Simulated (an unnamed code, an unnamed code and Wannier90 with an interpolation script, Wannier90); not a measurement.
Rows from a G0W0 calculation on CaTiO3 (I4/mcm) (unnamed code; G0W0 on LDA, plane waves, PAW; 4×4×4 mesh, 490 empty bands, screening to 150 eV), in eV. Spin-orbit coupling is left out.

```csv
row,Σx,Σc,Vxc,Z
A,-12.76,-6.54,-20.74,0.74
B,-25.52,4.44,-20.81,0.71
C,-25.72,4.39,-21.07,0.71
D,-12.63,-6.64,-20.73,0.74
E,-14.93,-7.33,-23.83,0.71
F,-26.21,4.35,-21.58,0.72
```

Question: Which rows are filled states and which are empty ones, and how can one tell?

Filled: B, C and F. Empty: A, D and E. The sign of Σc tells: for a filled state bare exchange, which holds its interaction with itself, lies below Vxc (Σx − Vxc is -4.6 eV or lower here) and screening gives part back as a positive Σc. For an empty state Σx lies above Vxc (+8.0 eV or more) and the Coulomb hole leaves Σc negative.

Cost of the run (unnamed code, G0W0, LDA, CaTiO3, 10 atoms, k-mesh 4×4×4, cutoff 420 eV, 490 empty bands, screening cutoff 150 eV, contour deformation): 16 min of wall time on 8 threads of Arm Neoverse V2, shared host.

[Paths, hosts, dates, memory and timing lines, banners, echoed tables and standing remarks are left out of the program output.]

[Logs are printed without paths, hosts, clocks, repeated set-up lines and the standing remarks that a program may print on its own settings, such as how far it seeks lower states.]

[Runs of the session that timed out or met a known fault of the program may be left out.]

[Hosts, paths, dates, database ids (printed as entryN), source tags and the programs' standing remarks are cut or masked in the printed files.]
